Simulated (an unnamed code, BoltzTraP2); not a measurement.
**Carriers in CdS (Greenockite)**

Wanted: the gap, valleys, effective masses and constant-relaxation-time transport of CdS (Greenockite).

Program: the unnamed code. Level of theory: DFT LDA, scalar-relativistic, plane waves, PAW; PAW set soft_1. Results are calculated unless marked as measured.

The database entry behind the starting cell differs from later determinations by our own check (about 0.35 % long), so it need not match the best structure at ambient conditions.

## 1. The structure

Symmetry: P6_3mc, No. 186, hexagonal system. The conventional cell has a = 4.150 Å, b = 4.150 Å, c = 6.737 Å, α = 90.00°, β = 90.00°, γ = 120.00°. Nearest to Cd lie 4 S at 2.53 to 2.54 Å. Nearest to S lie 4 Cd at 2.53 to 2.54 Å. Farther neighbours and most contacts between anions are not listed.

## 2. A first look on a coarse mesh

A cheap first run: it tells metal from semiconductor and sets the mesh and the occupations of what follows.

Contents of input.yaml:

```yaml
crystal:
  lattice:
    - [4.15, 0.0, 0.0]
    - [-2.075, 3.594005, 0.0]
    - [0.0, 0.0, 6.737]
  atoms:
    - { symbol: Cd, position: [0.333333, 0.666667, 0.0] }
    - { symbol: Cd, position: [0.666667, 0.333333, 0.5] }
    - { symbol: S, position: [0.333333, 0.666667, 0.375] }
    - { symbol: S, position: [0.666667, 0.333333, 0.875] }
kpoints:
  mp_grid: { grid: [6, 6, 4] }
hamiltonian:
  xc: lda
  pseudopotentials: { kind: paw, paw: { folder: soft_1 }, xc_functional: pbe }
scf:
  occupations: { method: gaussian, width: 0.05 }
output:
  forces: true
  stress: true
  eigenvalues: true
```

Command:

```
> dft run input.yaml --threads 4 --pin off --max-ram 9216MiB --backend cpu --events-out ev --progress --plain --runs-dir out
```

Numbers of over 12 decimals in the logs are rounded to 6 here.

Log:

```text
Warning: the atoms were moved onto the symmetric positions of the space group found under crystal.symmetry.tolerance 1.0e-5 (fractional; no operation is sought that the atoms, as they stand in a round, miss by more than twice it, and no atom is moved by as much as it), and the run uses the moved positions. Before a round's move an operation carried an atom to 4.15e-6 Å from where it should land, the largest such dist [...]
Engine: dft, aarch64-unknown-linux-gnu
Pseudopotentials: kind: paw
Pseudopotential: Cd, paw, valence charge 20, recommended cutoff 420 eV (normal), soft_1/Cd.paw
Pseudopotential: S, paw, valence charge 6, recommended cutoff 420 eV (normal), soft_1/S.paw
Functional definition: SPW92
  exchange = slater_x
  correlation = pw_c
Crystal: 4 atoms, lattice volume = 100.483 Å³
Basis set: ecut = 420 eV, 1973 PW (Γ)
Bands: 32, of which v1, the nominal top of the filled ones, is band 26 counted from 1 (25 counted from 0)
Symmetry: 12 space group operations
Space group: P63mc (ITA 186), of the structure as read, at distance tolerance 4.6e-5 Å
k-points: 21 of 144 (time reversal used)
Non-local potential: Cd, projectors of the file, l = 0: 3, l = 1: 2, l = 2: 2, l = 3: 1
Non-local potential: S, projectors of the file, l = 0: 2, l = 1: 2, l = 2: 1
PAW form: soft (Blöchl's): semilocal exchange-correlation on the pseudo side does not see the compensation charge
PAW frozen core: Cd, regenerated for the run's functional, and the local potential with it (the file was generated under x = pbe(κ = 0.804, μ = 0.219515), c = pbe(β = 0.066725))
PAW frozen core: S, regenerated for the run's functional, and the local potential with it (the file was generated under x = pbe(κ = 0.804, μ = 0.219515), c = pbe(β = 0.066725))
PAW one-centre angular grid: Cd, 590 points (default); XC on 64 Gauss nodes
PAW one-centre angular grid: S, 110 points (default); XC on 64 Gauss nodes
Initial density: superposition of atomic densities (chi_scale 0.1, normalization cell, long waves kept (reshape's long-wave potential 0.00 eV rms))
Initial wavefunctions: pseudopotential atomic-orbital guess
Functional: x = slater, c = lda
SCF iter   1: F=—  HF=-17977.475596 eV  |F-HF|=—  |Δ(HF+E_count)|=         —  Δρ=2.31e-2  dr2=4.39e-1  ethr=3.10e-3  ⟨swp⟩=7.0  Hψ=2945  notcnv=0
preconditioner: auto → Resta (q_TF=auto, 2.445 Å⁻¹)  ε∞=4.6  [insulator: Δε(μ)=1.129 eV  Ē_g=11.655 eV  σ=0.050 eV  W_gap=1.00  n_scr=22 (ndim 8)  ℏωp=22.2 eV  f_vac=0.075  D(μ)=0.00/eV (n_scr^D=0)  ε∞_Penn≈4.6]
SCF iter   2: F=—  HF=-17977.374436 eV  |F-HF|=—  |Δ(HF+E_count)|=   1.01e-1  Δρ=1.17e-2  dr2=1.11e-1  ethr=8.44e-4  ⟨swp⟩=2.9  Hψ=1270  notcnv=0  defer=36
SCF iter   3: F=—  HF=-17977.354665 eV  |F-HF|=—  |Δ(HF+E_count)|=   1.98e-2  Δρ=3.60e-3  dr2=1.23e-2  ethr=2.13e-4  ⟨swp⟩=2.0  Hψ=825  notcnv=0  defer=15
automatic band count: iteration 3 solves 31 bands in place of 32: the levels show a gap, and the empty bands left out lie too high to hold charge; the band table lists the bands solved (type scf.n_extra_bands for more)
SCF iter   4: F=—  HF=-17977.352373 eV  |F-HF|=—  |Δ(HF+E_count)|=   2.29e-3  Δρ=7.52e-4  dr2=7.45e-4  ethr=2.37e-5  ⟨swp⟩=2.5  Hψ=1108  notcnv=0  defer=15
SCF iter   5: F=—  HF=-17977.352574 eV  |F-HF|=—  |Δ(HF+E_count)|=   2.01e-4  Δρ=3.19e-4  dr2=1.34e-4  ethr=1.43e-6  ⟨swp⟩=2.3  Hψ=928  notcnv=0  defer=15
SCF iter   6: F=—  HF=-17977.352638 eV  |F-HF|=—  |Δ(HF+E_count)|=   6.40e-5  Δρ=5.48e-5  dr2=2.77e-6  ethr=2.58e-7  ⟨swp⟩=2.7  Hψ=943  notcnv=0  defer=15
SCF iter   7: F=—  HF=-17977.352649 eV  |F-HF|=—  |Δ(HF+E_count)|=   1.06e-5  Δρ=9.84e-6  dr2=1.40e-7  ethr=5.33e-9  ⟨swp⟩=2.6  Hψ=1097  notcnv=0  defer=15
SCF iter   8: F=-17977.352649 eV  HF=-17977.352649 eV  |F-HF|=2.46e-9  |Δ(HF+E_count)|=   8.50e-8  Δρ=2.12e-6  dr2=6.15e-9  ethr=1.92e-10  ⟨swp⟩=9.3  Hψ=2754  notcnv=0
SCF 1 converged in 8 iterations: F = -17977.352649 eV  dr2 = 6.15e-9
  greatest PAW one-centre occupation: 1.001 electrons in one spin orbital (limit 2), on the Cd atom at site 1 (counted from 0), in its partial waves of l = 0
SCF converged after 8 iterations
Free energy (F): -17977.352649 eV
Harris-Foulkes:  -17977.352649 eV  (|F-HF|=2.46e-9)
Internal energy: -17977.352649 eV  (E = F + TS)
E sigma→0 (E₀):  -17977.352649 eV
Fermi energy:    6.905232 eV
--- Per-component energies (eV) ---
  E_band       = -1034.833426
  E_kinetic    = 1092.389242
  E_local      = -8137.163786  (includes V_loc(G=0)·N_el)
  E_nonlocal   = 325.464205
  E_hartree    = 3689.076503
  E_xc         = -486.964880
  E_vxc        = -557.126793  (∫ρ·V_xc dr)
  E_paw        = -9079.601630  (= ΣΔE_a)
  E_vpaw       = -1136.549551  (= ΣTr[D̂ρ^β])
  E_aug_tail   = 0.000604  (compensation charges beyond the density's cutoff)
  E_ewald      = -5382.392441
  E_core_change = 1.839534  (= ΣΔE_core)
  E_smearing   = -0.000000  (= −TS)
  E_closure    = -0.000000  (closes the sum)
  Σ components = -17977.352649   (vs F -17977.352649, Δ=0.00e0)
--- Forces (eV/Å), atoms counted from 1 ---
  atom   1  Cd     0.00000000    -0.00000000    -0.06057395
  atom   2  Cd    -0.00000000     0.00000000    -0.06057395
  atom   3  S      0.00000000    -0.00000000     0.06056584
  atom   4  S      0.00000000     0.00000000     0.06056584
  max |Σ_I F_I| component: 1.62e-5 eV/Å
--- Stress (GPa, compression-positive) ---
       -3.292480      -0.000000       0.000000
        0.000000      -3.292480       0.000000
        0.000000       0.000000      -2.730482
  P = ⅓ Tr σ = -3.1051 GPa (-31.051 kbar)
--- Band table (eV; the first three rows and the last of 21) ---
  k-point 0: bands = [... 22 lower, 5.6756, 6.4021, 6.4491, 6.4491, 7.3595, 8.9887, 12.7148, 12.7148, ... 1 higher]
  k-point 1: bands = [... 22 lower, 5.7820, 5.7820, 6.3282, 6.3282, 8.3052, 9.0625, 12.5433, 12.7893, ... 1 higher]
  k-point 2: bands = [... 22 lower, 6.0479, 6.0479, 6.0479, 6.0479, 9.0509, 9.0509, 12.3996, 12.3996, ... 1 higher]
  k-point 20: bands = [... 22 lower, 4.0027, 4.0027, 5.3223, 5.3223, 10.6212, 10.6212, 12.3117, 12.3117, ... 1 higher]
```

Elapsed: 3 s, on 4 threads of Arm Neoverse N1, shared host; peak memory 0.35 GiB.

In the SCF lines HF is the Harris–Foulkes energy and dr2 the Hartree energy of the density residual, in eV; the loop may stop once dr2 is under the threshold and the program's other checks hold. Hψ counts applications of the Hamiltonian.

This step gave:

```
free energy                         : -17977.3526 eV
pressure                            : -3.105 GPa
energy per atom                     : -4494.3382 eV
volume per atom                     : 25.12 Å³/atom
VBM k                               : 0, 0, 0
CBM k                               : 0, 0, 0
gap on the ground-state mesh        : 0.9104 eV
direct gap on the ground-state mesh : 0.9104 eV
```

Force by atom:

| atom | x (eV/Å) | y (eV/Å) | z (eV/Å) | size |
| --- | --- | --- | --- | --- |
| Cd1 | 0.0000 | 0.0000 | -0.0606 | 0.0606 |
| Cd2 | 0.0000 | 0.0000 | -0.0606 | 0.0606 |
| S3 | 0.0000 | 0.0000 | 0.0606 | 0.0606 |
| S4 | 0.0000 | 0.0000 | 0.0606 | 0.0606 |

The cell starts stretched (-3.1 GPa), and the mesh shows a gap of 0.91 eV.

## 3. Run at the given cell

The cell keeps its given size, so that the results do not carry the functional's error in volume. The ions relax in it.

input.yaml, the sections that differ from step 2:

```yaml
kpoints:
  mp_grid: { grid: [9, 9, 4] }
scf:
  occupations: { method: gaussian, width: 0.02 }
output:
  forces: true
  stress: true
  eigenvalues: true
  populations: true
relax:
  adjacent_minimum: "off"
  f_tol: 0.001
  max_steps: 60
# crystal, hamiltonian: as in step 2
```

Log:

```text
[...]
Warning: output.stress: scf.convergence.dr2_threshold = 1e-9 eV (the default of a walk held to its f_tol) is looser than the 4e-10 eV advised for a printed stress (1e-10 eV for each atom of the cell: 4). What an SCF threshold leaves in a stress goes as its square root, and in the free energy as the threshold itself, and one threshold admits the most on a small cell: [figures from the program's tests cut] Every solve  [...]
[...]
Crystal: 4 atoms, lattice volume = 100.483 Å³
Basis set: ecut = 420 eV, 1973 PW (Γ)
Bands: 32, of which v1, the nominal top of the filled ones, is band 26 counted from 1 (25 counted from 0)
Symmetry: 12 space group operations
[...]
k-points: 36 of 324 (time reversal used)
[...]
SCF iter   1: F=—  HF=-17977.477832 eV  |F-HF|=—  |Δ(HF+E_count)|=         —  Δρ=2.30e-2  dr2=4.37e-1  ethr=3.10e-3  ⟨swp⟩=7.3  Hψ=5165  notcnv=0
[...]
SCF iter   8: F=-17977.355506 eV  HF=-17977.355506 eV  |F-HF|=2.63e-9  |Δ(HF+E_count)|=   8.41e-8  Δρ=2.07e-6  dr2=6.21e-9  ethr=1.92e-10  ⟨swp⟩=10.9  Hψ=5027  notcnv=0
SCF 1 converged in 8 iterations: F = -17977.355506 eV  dr2 = 6.21e-9
[...]
relax step   1: F+E_penalty+E_count = -17977.35550629 eV  Δ(F+E_penalty+E_count) = +0.000e0 eV  max|allowed force component| = 6.167e-2 eV/Å  Δτ_max = 0.0000 Å  (8 SCF iters, dr2 threshold 1.00e-7 eV, accepted)
[...]
iter 1 solved again at ethr=5.97e-8 eV; its pass at ethr=3.10e-3 eV (dr2=3.11e-5 eV) is discarded
[...]
SCF iter   4: F=-17977.356177 eV  HF=-17977.356177 eV  |F-HF|=1.41e-9  |Δ(HF+E_count)|=   2.95e-9  Δρ=3.96e-6  dr2=1.94e-8  ethr=4.57e-10  ⟨swp⟩=9.9  Hψ=4593  notcnv=0
SCF 2 converged in 4 iterations: F = -17977.356177 eV  dr2 = 1.94e-8
relax step   2: F+E_penalty+E_count = -17977.35617729 eV  Δ(F+E_penalty+E_count) = -6.710e-4 eV  max|allowed force component| = 2.725e-2 eV/Å  Δτ_max = 0.0038 Å  (4 SCF iters, dr2 threshold 2.38e-7 eV, accepted)
SCF iter   1: F=—  HF=-17977.356340 eV  |F-HF|=—  |Δ(HF+E_count)|=         —  Δρ=2.02e-4  dr2=2.18e-5  ethr=4.20e-7  ⟨swp⟩=3.0  Hψ=2913  notcnv=0  defer=61
[...]
SCF iter   4: F=-17977.356345 eV  HF=-17977.356345 eV  |F-HF|=2.35e-9  |Δ(HF+E_count)|=   3.11e-9  Δρ=3.03e-6  dr2=1.46e-8  ethr=8.93e-11  ⟨swp⟩=10.0  Hψ=4636  notcnv=0
SCF 3 converged in 4 iterations: F = -17977.356345 eV  dr2 = 1.46e-8
relax step   3: F+E_penalty+E_count = -17977.35634499 eV  Δ(F+E_penalty+E_count) = -1.677e-4 eV  max|allowed force component| = 6.066e-4 eV/Å  Δτ_max = 0.0030 Å  (4 SCF iters, dr2 threshold 4.64e-8 eV, accepted)
[...]
SCF iter   3: F=-17977.356345 eV  HF=-17977.356345 eV  |F-HF|=3.64e-11  |Δ(HF+E_count)|=   2.03e-9  Δρ=2.44e-7  dr2=7.22e-11  ethr=1.92e-12  ⟨swp⟩=3.5  Hψ=4124  notcnv=0
SCF 4 converged in 3 iterations: F = -17977.356345 eV  dr2 = 7.22e-11
relax step   4: F+E_penalty+E_count = -17977.35634499 eV  Δ(F+E_penalty+E_count) = -1.237e-9 eV  max|allowed force component| = 6.164e-4 eV/Å  Δτ_max = 0.0000 Å  (3 SCF iters, accepted)
SCF converged after 3 iterations
Free energy (F): -17977.356345 eV
[...]
Internal energy: -17977.356345 eV  (E = F + TS)
E sigma→0 (E₀):  -17977.356345 eV
Fermi energy:    6.902863 eV
[...]
--- Forces (eV/Å), atoms counted from 1 ---
  atom   1  Cd     0.00000000    -0.00000000    -0.00061577
  atom   2  Cd     0.00000000     0.00000000    -0.00061577
  atom   3  S      0.00000000    -0.00000000     0.00061705
  atom   4  S      0.00000000     0.00000000     0.00061705
  max |Σ_I F_I| component: 2.57e-6 eV/Å
--- Stress (GPa, compression-positive) ---
       -3.170306       0.000000       0.000000
        0.000000      -3.170306       0.000000
       -0.000000       0.000000      -2.995177
  P = ⅓ Tr σ = -3.1119 GPa (-31.119 kbar)
--- Band table (eV; the first three rows and the last of 36) ---
  k-point 0: bands = [... 22 lower, 5.6828, 6.4051, 6.4448, 6.4448, 7.3607, 8.9669, 12.7126, 12.7126, ... 2 higher]
  k-point 1: bands = [... 22 lower, 5.7878, 5.7878, 6.3259, 6.3259, 8.3035, 9.0440, 12.5328, 12.7855, ... 2 higher]
  k-point 2: bands = [... 22 lower, 6.0500, 6.0500, 6.0500, 6.0500, 9.0419, 9.0419, 12.3867, 12.3867, ... 2 higher]
  k-point 35: bands = [... 22 lower, 3.9879, 3.9879, 5.3320, 5.3320, 10.6238, 10.6238, 12.3313, 12.3313, ... 2 higher]
--- Relaxed structure (4 steps of the walk, 4 accepted, 0 SCFs on fresh bases) ---
  F+E_penalty+E_count = -17977.35634499 eV   max|allowed force component| = 6.164e-4 eV/Å
  atoms:
    - { symbol: Cd, position: [0.333333, 0.666667, -0.00100997] }
    - { symbol: Cd, position: [0.666667, 0.333333, 0.498990] }
    - { symbol: S, position: [0.333333, 0.666667, 0.376010] }
    - { symbol: S, position: [0.666667, 0.333333, 0.876010] }
--- Löwdin populations: 4 sites ---
  site symbol       q [e]
     0     Cd     18.7614
     1     Cd     18.7614
     2      S      7.0307
     3      S      7.0307
  spilling = 0.007996 (of n_electrons = 52.000000)
```

The job ended after 29 s (4 threads; peak memory 0.41 GiB; 62 s of CPU time).

Relaxation path:

| step | energy less that of the first step (eV) | largest force component (eV/Å) |
| --- | --- | --- |
| 1 | 0.0000 | 0.0617 |
| 2 | -0.0007 | 0.0272 |
| 3 | -0.0008 | 0.0006 |
| 4 | -0.0008 | 0.0006 |

The run keeps the 12 symmetry operations that it works with, so distortions that break them were not tested.

The relaxed structure:

```xyz
4
Lattice="4.1500 0.0000 0.0000 -2.0750 3.5940 0.0000 0.0000 0.0000 6.7370" Properties=species:S:1:pos:R:3 pbc="T T T"
Cd    0.0000    2.3960   -0.0068
Cd    2.0750    1.1980    3.3617
S     0.0000    2.3960    2.5332
S     2.0750    1.1980    5.9017
```

Numbers from this step:

- free energy: -17977.3563 eV
- pressure: -3.112 GPa
- energy per atom: -4494.3391 eV
- gap on the ground-state mesh: 0.9159 eV
- direct gap on the ground-state mesh: 0.9159 eV

The relaxation ends 0.2 meV an atom lower, with a largest force component of 6.2e-4 eV/Å.

## 4. Band mesh and path

A mesh of 18×18×10 points at fixed density shows where the extrema lie and feeds the interpolation.

Contents of input.yaml:

```yaml
crystal:
  lattice:
    - [4.1499997542, 0.0, 0.0]
    - [-2.0749998771, 3.5940052129, 0.0]
    - [0.0, 0.0, 6.737]
  atoms:
    - { symbol: Cd, position: [0.3333333333, 0.6666666667, -0.0010099731] }
    - { symbol: Cd, position: [0.6666666667, 0.3333333333, 0.4989900269] }
    - { symbol: S, position: [0.3333333333, 0.6666666667, 0.3760099731] }
    - { symbol: S, position: [0.6666666667, 0.3333333333, 0.8760099731] }
kpoints:
  mp_grid: { grid: [9, 9, 4] }
  band_path:
    path:
      - [[0.0, 0.0, 0.0], [0.5, 0.0, 0.0], [0.33333333, 0.33333333, 0.0], [0.0, 0.0, 0.0], [0.0, 0.0, 0.5], [0.5, 0.0, 0.5], [0.33333333, 0.33333333, 0.5], [0.0, 0.0, 0.5]]
      - [[0.5, 0.0, 0.5], [0.5, 0.0, 0.0]]
      - [[0.33333333, 0.33333333, 0.5], [0.33333333, 0.33333333, 0.0]]
    npoints: 8
hamiltonian:
  xc: lda
  pseudopotentials: { kind: paw, paw: { folder: soft_1 }, xc_functional: pbe }
scf:
  occupations: { method: gaussian, width: 0.01 }
  n_extra_bands: 10
output:
  eigenvalues: true
  boltztrap: { nscf_kmesh: [18, 18, 10] }
checkpoint:
  read: start.run
  write: ck
  compress: false
  write_wavefunctions: false
  write_every: 100000
```

Log:

```text
[...]
Crystal: 4 atoms, lattice volume = 100.483 Å³
Basis set: ecut = 420 eV, 1973 PW (Γ)
Bands: 36, of which v1, the nominal top of the filled ones, is band 26 counted from 1 (25 counted from 0)
Symmetry: 12 space group operations
[...]
k-points: 36 of 324 (time reversal used)
[...]
SCF iter   1: F=—  HF=-17977.356321 eV  |F-HF|=—  |Δ(HF+E_count)|=         —  Δρ=2.39e-6  dr2=5.16e-9  ethr=6.09e-7  ⟨swp⟩=3.6  Hψ=9920  notcnv=0
eigensolver tolerance schedule: the retry pair's looser diagonalisation over-reported the residual by 61275.93 of it (diagonalisation noise at an unbounded share of the residual, at the tolerance the schedule requests for it); recorded, not acted on — ethr = c·dr2/N_el stays at c = 1.0e-1
[...]
SCF iter   2: F=—  HF=-17977.356345 eV  |F-HF|=—  |Δ(HF+E_count)|=   2.42e-5  Δρ=1.99e-6  dr2=3.58e-9  ethr=9.93e-12  ⟨swp⟩=7.0  Hψ=4805  notcnv=0
SCF iter   3: F=-17977.356345 eV  HF=-17977.356345 eV  |F-HF|=8.66e-10  |Δ(HF+E_count)|=  9.17e-10  Δρ=1.02e-6  dr2=9.77e-10  ethr=6.89e-12  ⟨swp⟩=1.0  Hψ=3363  notcnv=0
SCF 1 converged in 3 iterations: F = -17977.356345 eV  dr2 = 9.77e-10
[...]
NSCF: frozen V_eff on 75 k-points
[...]
SCF converged after 3 iterations
Free energy (F): -17977.356345 eV
[...]
Internal energy: -17977.356345 eV  (E = F + TS)
E sigma→0 (E₀):  -17977.356345 eV
Fermi energy:    6.902747 eV
[...]
--- Band table (eV; the first three rows and the last of 36) ---
  k-point 0: bands = [... 22 lower, 5.6828, 6.4051, 6.4448, 6.4448, 7.3607, 8.9669, 12.7126, 12.7126, ... 6 higher]
  k-point 1: bands = [... 22 lower, 5.7878, 5.7878, 6.3259, 6.3259, 8.3035, 9.0440, 12.5328, 12.7855, ... 6 higher]
  k-point 2: bands = [... 22 lower, 6.0500, 6.0500, 6.0500, 6.0500, 9.0419, 9.0419, 12.3867, 12.3867, ... 6 higher]
  k-point 35: bands = [... 22 lower, 3.9879, 3.9879, 5.3320, 5.3320, 10.6238, 10.6238, 12.3313, 12.3313, ... 6 higher]
```

The job ended after 47 s (4 threads; peak memory 0.61 GiB).

Electronic bands along the path, in eV, zero at the Fermi level of the run; v1 is the highest filled band, c1 the lowest empty one:

| point | v4 | v3 | v2 | v1 | c1 | c2 | c3 | c4 |
| --- | --- | --- | --- | --- | --- | --- | --- | --- |
| Γ | -1.22 | -0.50 | -0.46 | -0.46 | 0.46 | 2.06 | 5.81 | 5.81 |
| halfway | -2.46 | -1.83 | -0.95 | -0.84 | 2.29 | 3.31 | 4.82 | 5.74 |
| M | -3.12 | -2.34 | -1.76 | -1.22 | 3.03 | 3.19 | 4.45 | 5.70 |
| halfway | -3.18 | -2.65 | -1.91 | -1.69 | 3.66 | 4.04 | 4.29 | 5.74 |
| K | -3.58 | -2.32 | -2.32 | -2.12 | 4.00 | 4.44 | 4.44 | 6.45 |
| halfway | -2.90 | -2.15 | -1.14 | -1.07 | 2.73 | 3.86 | 4.87 | 5.15 |
| Γ | -1.22 | -0.50 | -0.46 | -0.46 | 0.46 | 2.06 | 5.81 | 5.81 |
| halfway | -1.11 | -1.11 | -0.58 | -0.58 | 1.40 | 2.14 | 5.63 | 5.88 |
| A | -0.85 | -0.85 | -0.85 | -0.85 | 2.14 | 2.14 | 5.48 | 5.48 |
| halfway | -1.80 | -1.80 | -1.36 | -1.36 | 3.13 | 3.13 | 4.74 | 4.74 |
| L | -1.81 | -1.81 | -1.79 | -1.79 | 2.79 | 2.79 | 4.72 | 4.72 |
| halfway | -2.45 | -2.45 | -1.62 | -1.62 | 3.33 | 3.33 | 5.05 | 5.05 |
| H | -2.92 | -2.92 | -1.57 | -1.57 | 3.72 | 3.72 | 5.43 | 5.43 |
| halfway | -1.82 | -1.82 | -1.66 | -1.66 | 3.47 | 3.47 | 4.74 | 4.74 |
| A | -0.85 | -0.85 | -0.85 | -0.85 | 2.14 | 2.14 | 5.48 | 5.48 |
| jump to L | -1.81 | -1.81 | -1.79 | -1.79 | 2.79 | 2.79 | 4.72 | 4.72 |
| halfway | -2.61 | -2.19 | -1.57 | -1.40 | 2.63 | 3.22 | 4.92 | 4.96 |
| M | -3.12 | -2.34 | -1.76 | -1.22 | 3.03 | 3.19 | 4.45 | 5.70 |
| jump to H | -2.92 | -2.92 | -1.57 | -1.57 | 3.72 | 3.72 | 5.43 | 5.43 |
| halfway | -3.40 | -2.37 | -1.94 | -1.94 | 4.12 | 4.12 | 4.44 | 6.07 |
| K | -3.58 | -2.32 | -2.32 | -2.12 | 4.00 | 4.44 | 4.44 | 6.45 |

The electronic bands as a text plot (rows in eV, shown from -4.9 to 4.7 only):

```
    4.5 |     +++++ ++++                             +   + ++ + +
    4.1 |          +++++++                                    +++
    3.7 |         ++   +  +                   +++++          +
    3.3 |   +++++++     ++ +          +     ++     +++    +++
    2.9 |  +  ++++        + +        + +++++          +  + ++
    2.5 | +  +                      +                  + ++
    2.1 |+  +              + +++++++                    +
    1.7 |  +                     +
    1.3 | +                 +
    0.9 |+                   + ++
    0.5 |                     +
    0.1 |
   -0.3 |                     *
   -0.7 |****              ********                     *
   -1.1 |*  ******        *   ********                **   **
   -1.5 |***  **  *     **  **      ****    ****** ****  **  *
   -1.9 | ****  ***** **   **    *    ******      ****   * ** *
   -2.3 |  ** ****  **    **                *     *      ****  **
   -2.7 |         *** * ** *      *          ** **        *  **
   -3.1 |   ********   ****        ***         *      ***  ***
   -3.5 |    **     *** **        *   *              *        ***
   -3.9 |      *****  **         *     *          ***       *
   -4.3 |    *      *******             *        *        **  ***
   -4.7 |**** ******       ******        ********        *****
         Γ      M    K        Γ   A       L    H       A|L M|H  K
```

On this path the gap is direct, 0.92 eV, with the valence top at Γ and the conduction bottom at Γ.

(Continued in part 2 of 3.)

[Launcher and loader lines and one remark on files are left out of these logs.]

[Logs are printed without paths, hosts, clocks, repeated set-up lines and the standing remarks that a program may print on its own settings, such as how far it seeks lower states.]

[Hosts, paths, dates, database ids (printed as entryN), source tags and the programs' standing remarks are cut or masked in the printed files.]
